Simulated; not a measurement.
# Meshes and cutoff for the phonons of Li2O (Fm-3m), part 2 of 3

Aim: how dense must the meshes and how high the cutoff be for the phonons of Li2O (Fm-3m)?

DFT PBE, scalar-relativistic, plane waves, PAW.

So far, highest frequency on the path or at a solved wavevector (cm⁻¹): step 3 (phonons on a q mesh) 714; step 4 (q mesh 2×2×2) 714. The relaxed cell has a = 4.626 Å (conventional setting).

**5. Another q mesh, k-mesh 9×9×9, q mesh 3×3×3**

The q mesh is changed to 3×3×3, to see how far the force constants must reach; the k mesh is 9×9×9, against 8×8×8 in the base run, so that the q mesh divides it.

input.yaml reads:

```yaml
crystal:
  lattice:
    - [0.0, 2.3130253884, 2.3130253884]
    - [2.3130253884, 0.0, 2.3130253884]
    - [2.3130253884, 2.3130253884, 0.0]
  atoms:
    - { symbol: Li, position: [0.25, 0.25, 0.25] }
    - { symbol: Li, position: [0.75, 0.75, 0.75] }
    - { symbol: O, position: [0.0, 0.0, 0.0] }
kpoints:
  mp_grid: { grid: [9, 9, 9] }
hamiltonian:
  xc: pbe
scf:
  occupations: { method: fixed }
output:
  eigenvalues: true
phonons:
  method: dfpt
  qmesh: [3, 3, 3]
  temperatures: { t_max: 1000, t_step: 50 }
  qpath:
    path:
      - [[0.0, 0.0, 0.0], [0.5, 0.0, 0.5], [0.625, 0.25, 0.625]]
      - [[0.375, 0.375, 0.75], [0.0, 0.0, 0.0], [0.5, 0.5, 0.5], [0.5, 0.25, 0.75], [0.5, 0.0, 0.5]]
    npoints: 10
  non_analytic_term:
    high_frequency_dielectric_tensor: [[2.916, 0.0, 0.0], [0.0, 2.916, 0.0], [0.0, 0.0, 2.916]]
    born_effective_charges:
      - { species: Li, tensor: [[0.9052, 0.0, 0.0], [0.0, 0.9052, 0.0], [0.0, 0.0, 0.9052]] }
      - { species: Li, tensor: [[0.9052, 0.0, 0.0], [0.0, 0.9052, 0.0], [0.0, 0.0, 0.9052]] }
      - { species: O, tensor: [[-1.8105, 0.0, 0.0], [0.0, -1.8105, 0.0], [0.0, 0.0, -1.8105]] }
    source: "zone-centre run at this cell"
```

Run with:

```console
$ dft run input.yaml --threads 4 --pin off --max-ram 7168MiB --backend cpu --events-out ev --progress --plain --runs-dir out
```

Numbers of over 12 decimals in the logs are rounded to 6 here.

What it wrote:

```text
[...]
Crystal: 3 atoms, lattice volume = 24.750 Å³
Basis set: ecut = 420 eV, 531 PW (Γ), exchange–correlation on 48×48×48 points (8 copies of the dense FFT grid, shifted against one another)
Bands: 10, of which v1, the nominal top of the filled ones, is band 6 counted from 1 (5 counted from 0)
Symmetry: 48 space group operations
k-points: 35 of 729
[...]
Fermi energy:    2.901399 eV
[...]
--- Band table (eV; the first three rows and the last of 35) ---
[...]
ASR residual: 7.287e-5 → 0.000e0 eV/Å²; symmetrization residual: 9.811e-7 eV/Å²
  ASR residual per site (eV/Å²): 7.24e-5 7.24e-5 7.29e-5
  Γ frequencies (cm⁻¹): 0.00 0.00 0.00 422.18 422.18 422.18 519.41 519.41 519.41
--- Phonons (arbitrary-q DFPT): 4 irreducible q on the 3×3×3 mesh ---
[...]
interpolated dispersion: 63 rows × 9 modes
[...]
[key lines of the parts left out:]
SCF converged after 10 iterations
Free energy (F): -979.862787 eV
```

Elapsed: 13 s, on 4 threads of Arm Neoverse V2, shared host; peak memory 0.52 GiB.

Numbers from this step:

```yaml
gap_on_the_k_mesh: 5.083 eV
sum_rule_residual_before_enforcement: 7.29e-5 eV/Å²
highest_frequency_on_the_path_or_at_a_solved_wavevector: 711.1 cm⁻¹
mean_frequency: 419.2 cm⁻¹
logarithmic_mean_frequency: 394.3 cm⁻¹
lowest_mode_on_the_q_mesh_acoustic_modes_at_gamma_apart: 216.2 cm⁻¹
zero_point_energy_per_atom: 77.97 meV
heat_capacity_at_300_k: 17.85 J/(mol atoms K)
vibrational_entropy_at_300_k: 13.10 J/(mol atoms K)
```

Frequencies (cm⁻¹) solved at each irreducible wavevector; negative means imaginary. Frequencies by wavevector, by row:

```
q in reciprocal lattice units  star  mode 1  mode 2  mode 3  mode 4  mode 5  mode 6  mode 7  mode 8  mode 9
                        0 0 0     1       0       0       0   422.2   422.2   422.2   519.4   519.4   519.4
                   0 0 0.3333     8   230.8   230.8   326.5   427.7   427.7   481.4   481.4   522.6   622.9
              0 0.3333 0.3333     6   216.2   216.2   320.6   380.3   380.3   399.9   560.5   560.5   705.7
             0 0.3333 -0.3333    12   231.4     327   340.9   364.3   402.8   426.4   523.6   579.1   646.6
```

The mean frequency is 419.2 cm⁻¹, -0.2 cm⁻¹ against the base run, whose k mesh differs too.

**6. Another k mesh, k-mesh 2×2×2, q mesh 2×2×2**

The k mesh is changed to 2×2×2 on a small fixed q mesh, to find the coarsest that serves.

input.yaml, the sections that differ from step 5:

```yaml
kpoints:
  mp_grid: { grid: [2, 2, 2] }
phonons:
  method: dfpt
  dielectric: true
  rigid_motions: translations
  qmesh: [2, 2, 2]
  temperatures: { t_max: 1000, t_step: 50 }
  qpath:
    path:
      - [[0.0, 0.0, 0.0], [0.5, 0.0, 0.5], [0.625, 0.25, 0.625]]
      - [[0.375, 0.375, 0.75], [0.0, 0.0, 0.0], [0.5, 0.5, 0.5], [0.5, 0.25, 0.75], [0.5, 0.0, 0.5]]
    npoints: 10
# crystal, hamiltonian, scf, output: as in step 5
```

What it wrote:

```text
[...]
Crystal: 3 atoms, lattice volume = 24.750 Å³
Basis set: ecut = 420 eV, 531 PW (Γ), exchange–correlation on 48×48×48 points (8 copies of the dense FFT grid, shifted against one another)
Bands: 10, of which v1, the nominal top of the filled ones, is band 6 counted from 1 (5 counted from 0)
Symmetry: 48 space group operations
k-points: 5 of 8 (irreducible under 4 space group operations)
[...]
SCF iter   1: F=—  HF=-979.481006 eV  |F-HF|=—  |Δ(HF+E_count)|=         —  Δρ=1.47e-2  dr2=5.95e-2  ethr=1.77e-3  ⟨swp⟩=3.8  Hψ=257  notcnv=0  defer=6
[...]
SCF iter   7: F=-979.467617 eV  HF=-979.467617 eV  |F-HF|=2.08e-11  |Δ(HF+E_count)|=  6.49e-10  Δρ=2.12e-7  dr2=6.44e-12  ethr=1.00e-12  ⟨swp⟩=5.8  Hψ=232  notcnv=0
SCF 1 converged in 7 iterations: F = -979.467617 eV  dr2 = 6.44e-12
[...]
DFPT response loops at Γ: preconditioner auto → none (the input reference at scf.mixing.eps_inf says where Resta's filter doesn't serve); β = 0.50; Broyden in place of MSR1
── the response to a field inside a basis, on 4×4×4 k-points: an SCF that follows is theirs, and a resumed run solves both again ──
Bands: 7, of which v1, the nominal top of the filled ones, is band 6 counted from 1 (5 counted from 0)
k-points: 10 of 64 (irreducible under 12 space group operations)
[...]
Eigensolver: Dense (10 Hₖ)
SCF iter   1: F=—  HF=-979.881308 eV  |F-HF|=—  |Δ(HF+E_count)|=         —  Δρ=1.54e-2  dr2=6.60e-2  ethr=1.00e-1
[...]
SCF iter   5: F=-979.867490 eV  HF=-979.867490 eV  |F-HF|=5.92e-8  |Δ(HF+E_count)|=   3.53e-6  Δρ=1.85e-5  dr2=3.45e-8  ethr=1.86e-8
SCF 1 converged in 5 iterations: F = -979.867490 eV  dr2 = 3.45e-8
[...]
WARN: field response: ε∞ stands inside a basis, on 4×4×4 points; the force constants stand on the 2×2×2 k-mesh, whose period is 8.84 times the interband length at k = (0.0000, 0.0000, 0.0000), direct gap 5.087 eV, under 14: take them and everything formed from them as unconverged, and compare with a denser kpoints.mp_grid
[...]
SCF converged after 7 iterations
Free energy (F): -979.467617 eV
[...]
Internal energy: -979.467617 eV  (E = F + TS)
E sigma→0 (E₀):  -979.467617 eV
Fermi energy:    3.206954 eV
[...]
--- Band table (eV; the first three rows and the last of 5) ---
[...]
--- Phonons (Γ-DFPT): 2 representative perturbations + reference, on 5 of 8 k-points (Σ response iterations 7) ---
  k mesh reduced under 4 symmetry operations, with k and −k counted as one. Each operation leaves every solved perturbation unchanged. A smaller set is not considered because the run solves the response to a homogeneous field
  ASR residual: 8.700e-5 → 0.000e0 eV/Å²; symmetrization residual: 2.567e-7 eV/Å²
  ASR residual per site (eV/Å²): 8.70e-5 8.70e-5 3.15e-5
  Γ frequencies (cm⁻¹): 0.00 0.00 0.00 347.67 347.67 347.67 522.69 522.69 522.69
  ε∞ (high-frequency dielectric tensor):
        2.916183     0.000000     0.000000
        0.000000     2.916183    -0.000000
        0.000000    -0.000000     2.916183
  ε⁰ (static dielectric tensor: ions relaxed, cell fixed):
       10.167187     0.000000     0.000000
        0.000000    10.167187     0.000000
        0.000000     0.000000    10.167187
  ε⁰ − ε∞ (ionic part):
        7.251005     0.000000     0.000000
        0.000000     7.251005     0.000000
        0.000000     0.000000     7.251005
  softest optical mode at Γ: 347.67 cm⁻¹; the repairs (sum rule, projections) moved no ω² at Γ by more than (1.87 cm⁻¹)²
  Born effective charges Z* (e; rows j = field, columns β = displacement):
    site 0:
         0.90505    0.00000   -0.00000
         0.00000    0.90505    0.00000
        -0.00000   -0.00000    0.90505
    site 1:
         0.90505    0.00000   -0.00000
         0.00000    0.90505   -0.00000
        -0.00000   -0.00000    0.90505
    site 2:
        -1.81009   -0.00000    0.00000
        -0.00000   -1.81009    0.00000
         0.00000    0.00000   -1.81009
  Z* charge neutrality: 6.828e-4 e pre-enforcement
  solved inside a basis spanned on kpoints, on 4×4×4 k-points, its susceptibility summed on 8×8×8: ε∞ is read to err by 6.0e-3, Z* by 3.1e-2 e (field_mesh: kpoints solves on kpoints); Z* is corrected for what the basis lacks
  optical modes at Γ without the LO–TO term, one row a degenerate level:
      ω (cm⁻¹)  modes    IR ((D/Å)²/amu)
        347.67      3            30.5119
        522.69      3             0.0000
  optical modes at Γ + LO–TO along q̂ = [1.0000, 0.0000, 0.0000]:
      ω (cm⁻¹)  modes    IR ((D/Å)²/amu)
        347.67      2            20.3413
        522.69      3             0.0000
        649.18      1            10.1706
  optical modes at Γ + LO–TO along q̂ = [0.0000, 1.0000, 0.0000]:
      ω (cm⁻¹)  modes    IR ((D/Å)²/amu)
        347.67      2            20.3413
        522.69      3             0.0000
        649.18      1            10.1706
  optical modes at Γ + LO–TO along q̂ = [0.0000, 0.0000, 1.0000]:
      ω (cm⁻¹)  modes    IR ((D/Å)²/amu)
        347.67      2            20.3413
        522.69      3             0.0000
        649.18      1            10.1706
--- Phonons (arbitrary-q DFPT): 3 irreducible q on the 2×2×2 mesh ---
[...]
interpolated dispersion: 63 rows × 9 modes
[...]
```

The job ended after 3.7 s (4 threads; peak memory 0.34 GiB; 12 s of CPU time).

The run finished; it serves as a test, and its numbers are not taken as the result.

**7. Another k mesh, k-mesh 4×4×4, q mesh 2×2×2**

The k mesh is changed to 4×4×4 on a small fixed q mesh, to find the coarsest that serves.

Edit input.yaml of step 6 so:

```diff
@@ -10,3 +10,3 @@
 kpoints:
-  mp_grid: { grid: [2, 2, 2] }
+  mp_grid: { grid: [4, 4, 4] }
 hamiltonian:
```

What it wrote:

```text
[...]
Crystal: 3 atoms, lattice volume = 24.750 Å³
Basis set: ecut = 420 eV, 531 PW (Γ), exchange–correlation on 48×48×48 points (8 copies of the dense FFT grid, shifted against one another)
Bands: 10, of which v1, the nominal top of the filled ones, is band 6 counted from 1 (5 counted from 0)
Symmetry: 48 space group operations
k-points: 18 of 64 (irreducible under 4 space group operations, time reversal used)
[...]
SCF iter   1: F=—  HF=-979.860124 eV  |F-HF|=—  |Δ(HF+E_count)|=         —  Δρ=5.69e-4  dr2=2.87e-5  ethr=1.77e-3  ⟨swp⟩=3.9  Hψ=938  notcnv=0  defer=24
[...]
SCF iter   9: F=-979.860010 eV  HF=-979.860010 eV  |F-HF|=1.14e-13  |Δ(HF+E_count)|=  3.27e-11  Δρ=3.35e-9  dr2=1.57e-15  ethr=1.00e-12  ⟨swp⟩=5.3  Hψ=704  notcnv=0
SCF 1 converged in 9 iterations: F = -979.860010 eV  dr2 = 1.57e-15
[...]
Bands: 7, of which v1, the nominal top of the filled ones, is band 6 counted from 1 (5 counted from 0)
k-points: 10 of 64 (irreducible under 12 space group operations)
[...]
Eigensolver: Dense (10 Hₖ)
SCF iter   1: F=—  HF=-979.865963 eV  |F-HF|=—  |Δ(HF+E_count)|=         —  Δρ=5.80e-4  dr2=1.68e-5  ethr=1.00e-1
[...]
SCF iter   4: F=-979.865982 eV  HF=-979.865981 eV  |F-HF|=2.35e-8  |Δ(HF+E_count)|=   8.29e-7  Δρ=1.38e-5  dr2=1.01e-8  ethr=2.52e-8
SCF 1 converged in 4 iterations: F = -979.865982 eV  dr2 = 1.01e-8
[...]
SCF converged after 9 iterations
Free energy (F): -979.860010 eV
[...]
Internal energy: -979.860010 eV  (E = F + TS)
E sigma→0 (E₀):  -979.860010 eV
Fermi energy:    2.905683 eV
[...]
--- Band table (eV; the first three rows and the last of 18) ---
[...]
ASR residual: 7.839e-5 → 0.000e0 eV/Å²; symmetrization residual: 1.215e-6 eV/Å²
  ASR residual per site (eV/Å²): 7.23e-5 7.23e-5 7.84e-5
  Γ frequencies (cm⁻¹): 0.00 0.00 0.00 421.27 421.27 421.27 519.69 519.69 519.69
  ε∞ (high-frequency dielectric tensor):
        2.916239    -0.000000     0.000000
       -0.000000     2.916239    -0.000000
        0.000000    -0.000000     2.916239
  ε⁰ (static dielectric tensor: ions relaxed, cell fixed):
        7.850268    -0.000000     0.000000
       -0.000000     7.850268    -0.000000
        0.000000    -0.000000     7.850268
  ε⁰ − ε∞ (ionic part):
        4.934029    -0.000000     0.000000
       -0.000000     4.934029    -0.000000
        0.000000    -0.000000     4.934029
[...]
Born effective charges Z* (e; rows j = field, columns β = displacement):
    site 0:
         0.90461   -0.00000    0.00000
        -0.00000    0.90461   -0.00000
        -0.00000   -0.00000    0.90461
    site 1:
         0.90461   -0.00000    0.00000
         0.00000    0.90461   -0.00000
        -0.00000   -0.00000    0.90461
    site 2:
        -1.80923    0.00000   -0.00000
         0.00000   -1.80923    0.00000
         0.00000    0.00000   -1.80923
  Z* charge neutrality: 1.687e-3 e pre-enforcement
[...]
optical modes at Γ without the LO–TO term, one row a degenerate level:
      ω (cm⁻¹)  modes    IR ((D/Å)²/amu)
        421.27      3            30.4826
        519.69      3             0.0000
  optical modes at Γ + LO–TO along q̂ = [1.0000, 0.0000, 0.0000]:
      ω (cm⁻¹)  modes    IR ((D/Å)²/amu)
        421.27      2            20.3218
        519.69      3             0.0000
        691.18      1            10.1609
  optical modes at Γ + LO–TO along q̂ = [0.0000, 1.0000, 0.0000]:
      ω (cm⁻¹)  modes    IR ((D/Å)²/amu)
        421.27      2            20.3218
        519.69      3             0.0000
        691.18      1            10.1609
  optical modes at Γ + LO–TO along q̂ = [0.0000, 0.0000, 1.0000]:
      ω (cm⁻¹)  modes    IR ((D/Å)²/amu)
        421.27      2            20.3218
        519.69      3             0.0000
        691.18      1            10.1609
--- Phonons (arbitrary-q DFPT): 3 irreducible q on the 2×2×2 mesh ---
[...]
interpolated dispersion: 63 rows × 9 modes
[...]
```

It took 3.6 s on 4 threads; peak memory 0.34 GiB; 11 s of CPU time.

The run finished; it serves as a test, and its numbers are not taken as the result.

**8. Another k mesh, k-mesh 6×6×6, q mesh 2×2×2**

The k mesh is changed to 6×6×6 on a small fixed q mesh, to find the coarsest that serves.

Edit input.yaml of step 7 so:

```diff
@@ -10,3 +10,3 @@
 kpoints:
-  mp_grid: { grid: [4, 4, 4] }
+  mp_grid: { grid: [6, 6, 6] }
 hamiltonian:
```

What it wrote:

```text
[...]
Crystal: 3 atoms, lattice volume = 24.750 Å³
Basis set: ecut = 420 eV, 531 PW (Γ), exchange–correlation on 48×48×48 points (8 copies of the dense FFT grid, shifted against one another)
Bands: 10, of which v1, the nominal top of the filled ones, is band 6 counted from 1 (5 counted from 0)
Symmetry: 48 space group operations
k-points: 46 of 216 (irreducible under 4 space group operations, time reversal used)
[...]
ω (cm⁻¹)  modes    IR ((D/Å)²/amu)
[...]
691.74      1            10.1610
  optical modes at Γ + LO–TO along q̂ = [0.0000, 0.0000, 1.0000]:
      ω (cm⁻¹)  modes    IR ((D/Å)²/amu)
        422.19      2            20.3220
        519.44      3             0.0000
        691.74      1            10.1610
--- Phonons (arbitrary-q DFPT): 3 irreducible q on the 2×2×2 mesh ---
[...]
interpolated dispersion: 63 rows × 9 modes
[...]
[key lines of the parts left out:]
SCF converged after 8 iterations
Free energy (F): -979.862707 eV
Fermi energy:    2.901482 eV
```

It took 5.7 s on 4 threads; peak memory 0.38 GiB.

A gap read on the k-mesh alone can miss the band edges.

The highest optical mode at the zone centre (no LO-TO term) is 519.4 cm⁻¹, +0.0 cm⁻¹ against the base run.

**9. Another k mesh, q mesh 2×2×2**

The k mesh is changed to 8×8×8 on a small fixed q mesh, to find the coarsest that serves.

Edit input.yaml of step 8 so:

```diff
@@ -10,3 +10,3 @@
 kpoints:
-  mp_grid: { grid: [6, 6, 6] }
+  mp_grid: { grid: [8, 8, 8] }
 hamiltonian:
```

What it wrote:

```text
[...]
Crystal: 3 atoms, lattice volume = 24.750 Å³
Basis set: ecut = 420 eV, 531 PW (Γ), exchange–correlation on 48×48×48 points (8 copies of the dense FFT grid, shifted against one another)
Bands: 10, of which v1, the nominal top of the filled ones, is band 6 counted from 1 (5 counted from 0)
Symmetry: 48 space group operations
k-points: 95 of 512 (irreducible under 4 space group operations, time reversal used)
[...]
ω (cm⁻¹)  modes    IR ((D/Å)²/amu)
[...]
692.07      1            10.1752
  optical modes at Γ + LO–TO along q̂ = [0.0000, 0.0000, 1.0000]:
      ω (cm⁻¹)  modes    IR ((D/Å)²/amu)
        422.20      2            20.3504
        519.42      3             0.0000
        692.07      1            10.1752
--- Phonons (arbitrary-q DFPT): 3 irreducible q on the 2×2×2 mesh ---
[...]
interpolated dispersion: 63 rows × 9 modes
[...]
[key lines of the parts left out:]
SCF converged after 8 iterations
Free energy (F): -979.862748 eV
Fermi energy:    2.901387 eV
```

It took 6 s on 4 threads; peak memory 0.44 GiB.

The highest optical mode at the zone centre (no LO-TO term) is 519.4 cm⁻¹, +0.0 cm⁻¹ against the base run.

**10. Another k mesh, k-mesh 12×12×12, q mesh 2×2×2**

The k mesh is changed to 12×12×12 on a small fixed q mesh, to find the coarsest that serves.

Edit input.yaml of step 9 so:

```diff
@@ -10,3 +10,3 @@
 kpoints:
-  mp_grid: { grid: [8, 8, 8] }
+  mp_grid: { grid: [12, 12, 12] }
 hamiltonian:
```

What it wrote:

```text
[...]
Crystal: 3 atoms, lattice volume = 24.750 Å³
Basis set: ecut = 420 eV, 531 PW (Γ), exchange–correlation on 48×48×48 points (8 copies of the dense FFT grid, shifted against one another)
Bands: 10, of which v1, the nominal top of the filled ones, is band 6 counted from 1 (5 counted from 0)
Symmetry: 48 space group operations
[...]
ω (cm⁻¹)  modes    IR ((D/Å)²/amu)
[...]
692.05      1            10.1752
  optical modes at Γ + LO–TO along q̂ = [0.0000, 0.0000, 1.0000]:
      ω (cm⁻¹)  modes    IR ((D/Å)²/amu)
        422.19      2            20.3503
        519.42      3             0.0000
        692.05      1            10.1752
--- Phonons (arbitrary-q DFPT): 3 irreducible q on the 2×2×2 mesh ---
[...]
interpolated dispersion: 63 rows × 9 modes
[...]
[key lines of the parts left out:]
SCF converged after 8 iterations
Free energy (F): -979.862801 eV
Fermi energy:    2.901395 eV
```

It took 15 s on 4 threads; peak memory 0.64 GiB.

Frequencies (cm⁻¹) solved at each irreducible wavevector; negative means imaginary. Frequencies by wavevector, by row:

```
q in reciprocal lattice units  star  mode 1  mode 2  mode 3  mode 4  mode 5  mode 6  mode 7  mode 8  mode 9
                        0 0 0     1       0       0       0   422.2   422.2   422.2   519.4   519.4   519.4
                     0 0 -0.5     4     275     275   394.2   440.1   440.1   452.9   452.9   554.7   557.3
                  0 -0.5 -0.5     3   215.1   260.4   260.4   356.5   356.5   460.1   573.5   573.5   714.4
```

The highest optical mode at the zone centre (no LO-TO term) is 519.4 cm⁻¹, +0.0 cm⁻¹ against the base run.

[end of part 2 of 3]

[Logs are printed without paths, hosts, clocks, repeated set-up lines and the standing remarks that a program may print on its own settings, such as how far it seeks lower states.]

[Hosts, paths, dates, database ids (printed as entryN), source tags and the programs' standing remarks are cut or masked in the printed files.]
